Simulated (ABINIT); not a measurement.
**SnSe2 (P-3m1): G0W0 in ABINIT against the wavefunction cutoff in GW**

How does the gap of SnSe2 (P-3m1) converge in the wavefunction cutoff in GW?

Main program and level: ABINIT 10.8.3; PBE and many-body steps on it, plane waves.

## (1) Set-up

It takes space group P-3m1 (No. 164, trigonal). Conventional cell: a = 3.811 Å, b = 3.811 Å, c = 6.136 Å, α = 90.00°, β = 90.00°, γ = 120.00°. Nearest to Sn lie 6 Se at 2.68 Å. Nearest to Se lie 3 Sn at 2.68 Å. Farther neighbours and most contacts between anions are not listed.

The cell and positions come from the Crystallography Open Database and are kept as given unless a step says otherwise.

## (2) Screening, 3×3×2 mesh, 112 bands, screening to 130.6 eV

This step: ABINIT 10.8.3; RPA screening on PBE, plane waves, norm-conserving pseudopotentials.

The RPA dielectric matrix is built and inverted for each q.

run.abi reads:

```
acell 3*1.0 Angstrom
rprim 
  3.810999999987 0.000000000003 0.000000000000
  -1.905499999996 3.300422813810 0.000000000000
  0.000000000000 0.000000000000 6.136000000000
ntypat 2
znucl 50 34
natom 3
typat 1 2 2
xred 
  0.000000000000 0.000000000000 0.000000000000
  0.333333333333 0.666666666667 0.249000000000
  0.666666666667 0.333333333333 0.751000000000
pp_dirpath "pseudos"
pseudos "Sn.upf, Se.upf"
ecut 39
ngkpt 3 3 2
nshiftk 1
shiftk 0 0 0
kptopt 1
chksymbreak 0
istwfk *1
occopt 1
irdwfk 1
optdriver 3
nband 112
ecuteps 4.8
inclvkb 2
awtr 1
symchi 1
ecutwfn 11.7
indata_prefix "in"
outdata_prefix "out"
tmpdata_prefix "tmp"
```

Command:

```bash
OMP_NUM_THREADS=1 mpirun -n 8 abinit run.abi > log
```

The program printed:

```text
.Version 10.8.3 of ABINIT. v10.8.2 released Aug 2026.

 Symmetries : space group P-3 m 1 (#164); Bravais hP (primitive hexag.)
[... echo of the input left out ...]
== DATASET  1 ==================================================================
-   mpi_nproc: 8, omp_nthreads: 1 (-1 if OMP is not activated)

--- !DatasetInfo
iteration_state: {dtset: 1, }
dimensions: {natom: 3, nkpt: 6, mband: 112, nsppol: 1, nspinor: 1, nspden: 1, mpw: 1014, }
cutoff_energies: {ecut:  11.7, pawecutdg:  -1.0, }
electrons: {nelect:   4.60000000E+01, charge:   0.00000000E+00, occopt:   1.00000000E+00, tsmear:   1.00000000E-02, }

 SCREENING: Calculation of the susceptibility and dielectric matrices

 Based on a program developped by R.W. Godby, V. Olevano, G. Onida, and L. Reining.
 Incorporated in ABINIT by V. Olevano, G.-M. Rignanese, and M. Torrent.
.Using double precision arithmetic ; gwpc =  8

[... cell and pseudopotentials left out ...]
--------------------------------------------------------------------------------

 ==== K-mesh for the wavefunctions ====
 Number of points in the irreducible wedge :     6
[... list of points left out ...]
 Together with 12 symmetry operations and time-reversal symmetry
 yields    18 points in the full Brillouin Zone.

 ==== Q-mesh for the screening function ====
 Number of points in the irreducible wedge :     6
[... list of points left out ...]
 Together with 12 symmetry operations and time-reversal symmetry
 yields    18 points in the full Brillouin Zone.

 setmesh: FFT mesh size selected  =    15x   15x   30
          total number of points  =         6750

 vcoul_init : cutoff-mode = AUXILIARY_FUNCTION
 q-points for optical limit:   1
     1)      0.000010    0.000020    0.000030

- screening: taking advantage of time-reversal symmetry
- Maximum band index for partially occupied states nbvw = 23
- Remaining bands to be divided among processors   nbcw = 89
- Number of bands treated by each node ~11

 Number of electrons calculated from density =   42.3302; Expected =   46.0000
 average of density, n =  0.081276
 r_s =    1.4321
 omega_plasma =   27.5002 [eV]

 calculating chi0 at frequencies [eV] :
  1    0.000000E+00    0.000000E+00
  2    0.000000E+00    2.750018E+01

--------------------------------------------------------------------------------
  q-point number  1        q = ( 0.000000, 0.000000, 0.000000) [r.l.u.]
--------------------------------------------------------------------------------
[... chi0 elements left out ...]
 For q-point:  0.000010 0.000020 0.000030
  dielectric constant =  20.2558
  dielectric constant without local fields =  23.1231

  Average fulfillment of the sum rule on Im[epsilon] for q-point    1 :     62.38  [%]
[... wings left out ...]
  q-point number  2        q = ( 0.333333, 0.000000, 0.000000) [r.l.u.]
--------------------------------------------------------------------------------
[... chi0 elements left out ...]
  Average fulfillment of the sum rule on Im[epsilon] for q-point    2 :     78.31  [%]

 [... 4 further q-points ...]
```

Run time: 12 s. Hardware: 8 MPI ranks of Arm Neoverse N1, shared host; peak memory 0.66 GiB.

This step gave:

- ε∞ with local fields, on this mesh, along the program's q direction: 20.26
- the same without local fields: 23.12
- plasma frequency: 27.50 eV
- plane waves in the screening matrix: 263

Local fields lower ε∞ by 12 %. On a Γ-centred mesh this coarse the value itself is usually too large, while a short band sum pulls it down.

## (3) 11.7 Ha

This step: G0W0 on PBE, plane waves, norm-conserving pseudopotentials.

Edit run.abi of step 2 so:

```diff
@@ -24,8 +24,15 @@
 irdwfk 1
-optdriver 3
+optdriver 4
 nband 112
+gwcalctyp 0
+ecutsigx 11.7
+symsigma 1
+nkptgw 1
+kptgw 
+  0.0000000000 0.0000000000 0.0000000000
+bdgw 
+  21 25
 ecuteps 4.8
-inclvkb 2
-awtr 1
-symchi 1
+irdscr 1
+ppmodel 1
 ecutwfn 11.7
```

The program printed:

```text
.Version 10.8.3 of ABINIT. v10.8.2 released Aug 2026.

 Symmetries : space group P-3 m 1 (#164); Bravais hP (primitive hexag.)
[... echo of the input left out ...]
== DATASET  1 ==================================================================
-   mpi_nproc: 8, omp_nthreads: 1 (-1 if OMP is not activated)

--- !DatasetInfo
iteration_state: {dtset: 1, }
dimensions: {natom: 3, nkpt: 6, mband: 112, nsppol: 1, nspinor: 1, nspden: 1, mpw: 1014, }
cutoff_energies: {ecut:  11.7, pawecutdg:  -1.0, }
electrons: {nelect:   4.60000000E+01, charge:   0.00000000E+00, occopt:   1.00000000E+00, tsmear:   1.00000000E-02, }

 SIGMA: Calculation of the GW corrections

 Based on a program developped by R.W. Godby, V. Olevano, G. Onida, and L. Reining.
 Incorporated in ABINIT by V. Olevano, G.-M. Rignanese, and M. Torrent.
.Using double precision arithmetic ; gwpc =  8

[... cell and pseudopotentials left out ...]
--------------------------------------------------------------------------------

 ==== K-mesh for the wavefunctions ====
 Number of points in the irreducible wedge :     6
[... list of points left out ...]
 Together with 12 symmetry operations and time-reversal symmetry
 yields    18 points in the full Brillouin Zone.

 ==== Q-mesh for screening function ====
 Number of points in the irreducible wedge :     6
[... list of points left out ...]
 Together with 12 symmetry operations and time-reversal symmetry
 yields    18 points in the full Brillouin Zone.

 vcoul_init : cutoff-mode = AUXILIARY_FUNCTION
 q-points for optical limit:   1
     1)      0.000010    0.000020    0.000030
 setmesh: FFT mesh size selected  =    20x   20x   36
          total number of points  =        14400

 Number of electrons calculated from density =   42.3302; Expected =   46.0000
 average of density, n =  0.081276
 r_s =    1.4321
 omega_plasma =   27.5002 [eV]

 === KS Band Gaps ===
  >>>> For spin  1
   Minimum direct gap =   1.0626 [eV], located at k-point      :   0.0000  0.0000  0.0000
   Fundamental gap    =   1.0626 [eV], Top of valence bands at :   0.0000  0.0000  0.0000
                                       Bottom of conduction at :   0.0000  0.0000  0.0000
 SIGMA fundamental parameters:
 PLASMON POLE MODEL  1
 number of plane-waves for SigmaX                  989
 number of plane-waves for SigmaC and W            263
 number of plane-waves for wavefunctions           989
 number of bands                                   112
 number of independent spin polarizations            1
 number of spinorial components                      1
 number of k-points in IBZ                           6
 number of q-points in IBZ                           6
 number of symmetry operations                      12
 number of k-points in BZ                           18
 number of q-points in BZ                           18
 number of frequencies for dSigma/dE                 9
 frequency step for dSigma/dE [eV]                0.25
 number of omega for Sigma on real axis              0
 max omega for Sigma on real axis  [eV]           0.00
 zcut for avoiding poles [eV]                     0.10

 EPSILON^-1 parameters (SCR file):
 dimension of the eps^-1 matrix on file            263
 dimension of the eps^-1 matrix used               263
 number of plane-waves for wavefunctions           989
 number of bands                                   112
 number of q-points in IBZ                           6
 number of frequencies                               2
 number of real frequencies                          1
 number of imag frequencies                          1

 matrix elements of self-energy operator (all in [eV])

 Perturbative Calculation

--- !SelfEnergy_ee
iteration_state: {dtset: 1, }
kpoint     : [   0.000,    0.000,    0.000, ]
spin       : 1
KS_gap     :    1.063
QP_gap     :    1.828
Delta_QP_KS:    0.765
data: !SigmaeeData |
     Band     E0 <VxcDFT>   SigX SigC(E0)      Z dSigC/dE  Sig(E)    E-E0       E
       21   3.393 -14.224 -17.030   2.340   0.786  -0.273 -14.591  -0.367   3.026
       22   3.393 -14.224 -17.030   2.340   0.786  -0.273 -14.591  -0.367   3.026
       23   3.798 -14.441 -17.411   2.284   0.787  -0.271 -14.980  -0.539   3.259
       24   4.861 -13.530 -10.149  -3.099   0.805  -0.242 -13.303   0.226   5.087
       25   6.747 -11.157  -7.036  -3.849   0.811  -0.233 -10.937   0.220   6.967

== END DATASET(S) ==============================================================
================================================================================

 -outvars: echo values of variables after computation  --------
           etotal      0.0000000000E+00
            nband         112
             nkpt           6
          spgroup         164
 [... the other variables as echoed above ...]

 Calculation completed.
```

It took 5.7 s on 8 MPI ranks; peak memory 0.5 GiB.

This step gave:

```yaml
g0w0_gap_on_the_points_computed: 1.828 eV
starting_gap_on_the_mesh: 1.063 eV
k_of_the_valence_top: 0, 0, 0
k_of_the_conduction_bottom: 0, 0, 0
z_at_the_valence_top: 0.787
z_at_the_conduction_bottom: 0.805
least_direct_g0w0_gap_on_the_computed_points: 1.828 eV
```

## (4) Screening, 3×3×2 mesh, 112 bands, screening to 130.6 eV

This step: RPA screening on PBE, plane waves, norm-conserving pseudopotentials.

Edit run.abi of step 3 so:

```diff
@@ -24,16 +24,9 @@
 irdwfk 1
-optdriver 4
+optdriver 3
 nband 112
-gwcalctyp 0
-ecutsigx 11.7
-symsigma 1
-nkptgw 1
-kptgw 
-  0.0000000000 0.0000000000 0.0000000000
-bdgw 
-  21 25
 ecuteps 4.8
-irdscr 1
-ppmodel 1
-ecutwfn 11.7
+inclvkb 2
+awtr 1
+symchi 1
+ecutwfn 19.5
 indata_prefix "in"
```

The program printed:

```text
.Version 10.8.3 of ABINIT. v10.8.2 released Aug 2026.

 Symmetries : space group P-3 m 1 (#164); Bravais hP (primitive hexag.)
[... echo of the input left out ...]
== DATASET  1 ==================================================================
-   mpi_nproc: 8, omp_nthreads: 1 (-1 if OMP is not activated)

--- !DatasetInfo
iteration_state: {dtset: 1, }
dimensions: {natom: 3, nkpt: 6, mband: 112, nsppol: 1, nspinor: 1, nspden: 1, mpw: 2165, }
cutoff_energies: {ecut:  19.5, pawecutdg:  -1.0, }
electrons: {nelect:   4.60000000E+01, charge:   0.00000000E+00, occopt:   1.00000000E+00, tsmear:   1.00000000E-02, }

 SCREENING: Calculation of the susceptibility and dielectric matrices

 Based on a program developped by R.W. Godby, V. Olevano, G. Onida, and L. Reining.
 Incorporated in ABINIT by V. Olevano, G.-M. Rignanese, and M. Torrent.
.Using double precision arithmetic ; gwpc =  8

[... cell and pseudopotentials left out ...]
--------------------------------------------------------------------------------

 ==== K-mesh for the wavefunctions ====
 Number of points in the irreducible wedge :     6
[... list of points left out ...]
 Together with 12 symmetry operations and time-reversal symmetry
 yields    18 points in the full Brillouin Zone.

 ==== Q-mesh for the screening function ====
 Number of points in the irreducible wedge :     6
[... list of points left out ...]
 Together with 12 symmetry operations and time-reversal symmetry
 yields    18 points in the full Brillouin Zone.

 setmesh: FFT mesh size selected  =    20x   20x   36
          total number of points  =        14400

 vcoul_init : cutoff-mode = AUXILIARY_FUNCTION
 q-points for optical limit:   1
     1)      0.000010    0.000020    0.000030

- screening: taking advantage of time-reversal symmetry
- Maximum band index for partially occupied states nbvw = 23
- Remaining bands to be divided among processors   nbcw = 89
- Number of bands treated by each node ~11

 Number of electrons calculated from density =   45.6812; Expected =   46.0000
 average of density, n =  0.087710
 r_s =    1.3962
 omega_plasma =   28.5679 [eV]

 calculating chi0 at frequencies [eV] :
  1    0.000000E+00    0.000000E+00
  2    0.000000E+00    2.856794E+01

--------------------------------------------------------------------------------
  q-point number  1        q = ( 0.000000, 0.000000, 0.000000) [r.l.u.]
--------------------------------------------------------------------------------
[... chi0 elements left out ...]
 For q-point:  0.000010 0.000020 0.000030
  dielectric constant =  20.3760
  dielectric constant without local fields =  23.2781

  Average fulfillment of the sum rule on Im[epsilon] for q-point    1 :     54.44  [%]
[... wings left out ...]
  q-point number  2        q = ( 0.333333, 0.000000, 0.000000) [r.l.u.]
--------------------------------------------------------------------------------
[... chi0 elements left out ...]
  Average fulfillment of the sum rule on Im[epsilon] for q-point    2 :     60.14  [%]

 [... 4 further q-points ...]
```

Wall time 17 s (8 MPI ranks); peak memory 0.94 GiB; 2.2 min of CPU time.

Numbers from this step:

- ε∞ with local fields, on this mesh, along the program's q direction: 20.38
- the same without local fields: 23.28
- plasma frequency: 28.57 eV
- plane waves in the screening matrix: 263

## (5) 19.5 Ha

The self-energy is evaluated for the states that the input lists, and the levels follow from it, in one-shot runs by the linearised quasiparticle equation.

This step: G0W0 on PBE, plane waves, norm-conserving pseudopotentials.

Edit run.abi of step 4 so:

```diff
@@ -24,8 +24,15 @@
 irdwfk 1
-optdriver 3
+optdriver 4
 nband 112
+gwcalctyp 0
+ecutsigx 19.5
+symsigma 1
+nkptgw 1
+kptgw 
+  0.0000000000 0.0000000000 0.0000000000
+bdgw 
+  21 25
 ecuteps 4.8
-inclvkb 2
-awtr 1
-symchi 1
+irdscr 1
+ppmodel 1
 ecutwfn 19.5
```

The program printed:

```text
.Version 10.8.3 of ABINIT. v10.8.2 released Aug 2026.

 Symmetries : space group P-3 m 1 (#164); Bravais hP (primitive hexag.)
[... echo of the input left out ...]
== DATASET  1 ==================================================================
-   mpi_nproc: 8, omp_nthreads: 1 (-1 if OMP is not activated)

--- !DatasetInfo
iteration_state: {dtset: 1, }
dimensions: {natom: 3, nkpt: 6, mband: 112, nsppol: 1, nspinor: 1, nspden: 1, mpw: 2165, }
cutoff_energies: {ecut:  19.5, pawecutdg:  -1.0, }
electrons: {nelect:   4.60000000E+01, charge:   0.00000000E+00, occopt:   1.00000000E+00, tsmear:   1.00000000E-02, }

 SIGMA: Calculation of the GW corrections

 Based on a program developped by R.W. Godby, V. Olevano, G. Onida, and L. Reining.
 Incorporated in ABINIT by V. Olevano, G.-M. Rignanese, and M. Torrent.
.Using double precision arithmetic ; gwpc =  8

[... cell and pseudopotentials left out ...]
--------------------------------------------------------------------------------

 ==== K-mesh for the wavefunctions ====
 Number of points in the irreducible wedge :     6
[... list of points left out ...]
 Together with 12 symmetry operations and time-reversal symmetry
 yields    18 points in the full Brillouin Zone.

 ==== Q-mesh for screening function ====
 Number of points in the irreducible wedge :     6
[... list of points left out ...]
 Together with 12 symmetry operations and time-reversal symmetry
 yields    18 points in the full Brillouin Zone.

 vcoul_init : cutoff-mode = AUXILIARY_FUNCTION
 q-points for optical limit:   1
     1)      0.000010    0.000020    0.000030
 setmesh: FFT mesh size selected  =    25x   25x   48
          total number of points  =        30000

 Number of electrons calculated from density =   45.6812; Expected =   46.0000
[...]
number of q-points in IBZ                           6
 number of symmetry operations                      12
 number of k-points in BZ                           18
 number of q-points in BZ                           18
 number of frequencies for dSigma/dE                 9
 frequency step for dSigma/dE [eV]                0.25
 number of omega for Sigma on real axis              0
 max omega for Sigma on real axis  [eV]           0.00
 zcut for avoiding poles [eV]                     0.10

 EPSILON^-1 parameters (SCR file):
 dimension of the eps^-1 matrix on file            263
 dimension of the eps^-1 matrix used               263
 number of plane-waves for wavefunctions          2165
 number of bands                                   112
 number of q-points in IBZ                           6
 number of frequencies                               2
 number of real frequencies                          1
 number of imag frequencies                          1

 matrix elements of self-energy operator (all in [eV])

 Perturbative Calculation

--- !SelfEnergy_ee
iteration_state: {dtset: 1, }
kpoint     : [   0.000,    0.000,    0.000, ]
spin       : 1
KS_gap     :    1.063
QP_gap     :    1.882
Delta_QP_KS:    0.819
data: !SigmaeeData |
     Band     E0 <VxcDFT>   SigX SigC(E0)      Z dSigC/dE  Sig(E)    E-E0       E
       21   3.393 -13.987 -17.159   2.331   0.783  -0.277 -14.646  -0.659   2.734
       22   3.393 -13.987 -17.159   2.331   0.783  -0.277 -14.646  -0.659   2.734
       23   3.798 -14.089 -17.422   2.256   0.787  -0.270 -14.936  -0.848   2.951
       24   4.861 -13.214 -10.139  -3.110   0.804  -0.243 -13.243  -0.029   4.832
       25   6.747 -11.010  -7.078  -3.867   0.811  -0.233 -10.957   0.052   6.799

== END DATASET(S) ==============================================================
================================================================================

 -outvars: echo values of variables after computation  --------
           etotal      0.0000000000E+00
            nband         112
             nkpt           6
          spgroup         164
 [... the other variables as echoed above ...]

 Calculation completed.
```

Run time: 6 s. Hardware: 8 MPI ranks; peak memory 0.56 GiB; 47 s of CPU time.

Numbers from this step:

* G0W0 gap on the points computed: 1.881 eV
* starting gap on the mesh: 1.063 eV
* k of the valence top: 0, 0, 0
* k of the conduction bottom: 0, 0, 0
* Z at the valence top: 0.787
* Z at the conduction bottom: 0.804
* least direct G0W0 gap on the computed points: 1.881 eV

The gap on the mesh goes from 1.06 eV to 1.88 eV, a correction of +0.82 eV.

## (6) Screening, 3×3×2 mesh, 112 bands, screening to 130.6 eV

This step: RPA screening on PBE, plane waves, norm-conserving pseudopotentials.

Edit run.abi of step 5 so:

```diff
@@ -24,16 +24,9 @@
 irdwfk 1
-optdriver 4
+optdriver 3
 nband 112
-gwcalctyp 0
-ecutsigx 19.5
-symsigma 1
-nkptgw 1
-kptgw 
-  0.0000000000 0.0000000000 0.0000000000
-bdgw 
-  21 25
 ecuteps 4.8
-irdscr 1
-ppmodel 1
-ecutwfn 19.5
+inclvkb 2
+awtr 1
+symchi 1
+ecutwfn 29.2
 indata_prefix "in"
```

The program printed:

```text
.Version 10.8.3 of ABINIT. v10.8.2 released Aug 2026.

 Symmetries : space group P-3 m 1 (#164); Bravais hP (primitive hexag.)
[... echo of the input left out ...]
== DATASET  1 ==================================================================
-   mpi_nproc: 8, omp_nthreads: 1 (-1 if OMP is not activated)

--- !DatasetInfo
iteration_state: {dtset: 1, }
dimensions: {natom: 3, nkpt: 6, mband: 112, nsppol: 1, nspinor: 1, nspden: 1, mpw: 3959, }
cutoff_energies: {ecut:  29.2, pawecutdg:  -1.0, }
[...]
--------------------------------------------------------------------------------
[... chi0 elements left out ...]
 For q-point:  0.000010 0.000020 0.000030
  dielectric constant =  20.1790
  dielectric constant without local fields =  23.0316

  Average fulfillment of the sum rule on Im[epsilon] for q-point    1 :     54.57  [%]
[... wings left out ...]
  q-point number  2        q = ( 0.333333, 0.000000, 0.000000) [r.l.u.]
--------------------------------------------------------------------------------
[... chi0 elements left out ...]
  Average fulfillment of the sum rule on Im[epsilon] for q-point    2 :     60.05  [%]

 [... 4 further q-points ...]
```

Elapsed: 24 s, on 8 MPI ranks; peak memory 1.3 GiB; 3.2 min of CPU time.

Numbers from this step:

| Property | Result |
| --- | --- |
| ε∞ with local fields, on this mesh, along the program's q direction | 20.18 |
| the same without local fields | 23.03 |
| plasma frequency | 28.67 eV |
| plane waves in the screening matrix | 263 |

(Continued in part 2 of 2.)

[Paths, hosts, dates, memory and timing lines, banners, echoed tables and standing remarks are left out of the program output.]

[Logs are printed without paths, hosts, clocks, repeated set-up lines and the standing remarks that a program may print on its own settings, such as how far it seeks lower states.]

[Runs of the session that timed out or met a known fault of the program may be left out.]

[Hosts, paths, dates, database ids (printed as entryN), source tags and the programs' standing remarks are cut or masked in the printed files.]

[G0W0 gaps are taken among the corrected bands and points alone; a level outside them can change the order at an edge.]

[Where the unnamed code stands beside ABINIT at settings called matched, ABINIT's density can come from a denser mesh and the files from another edition; pairs whose starting gaps differed by over 0.03 eV were left out, so agreement reads better than it is.]
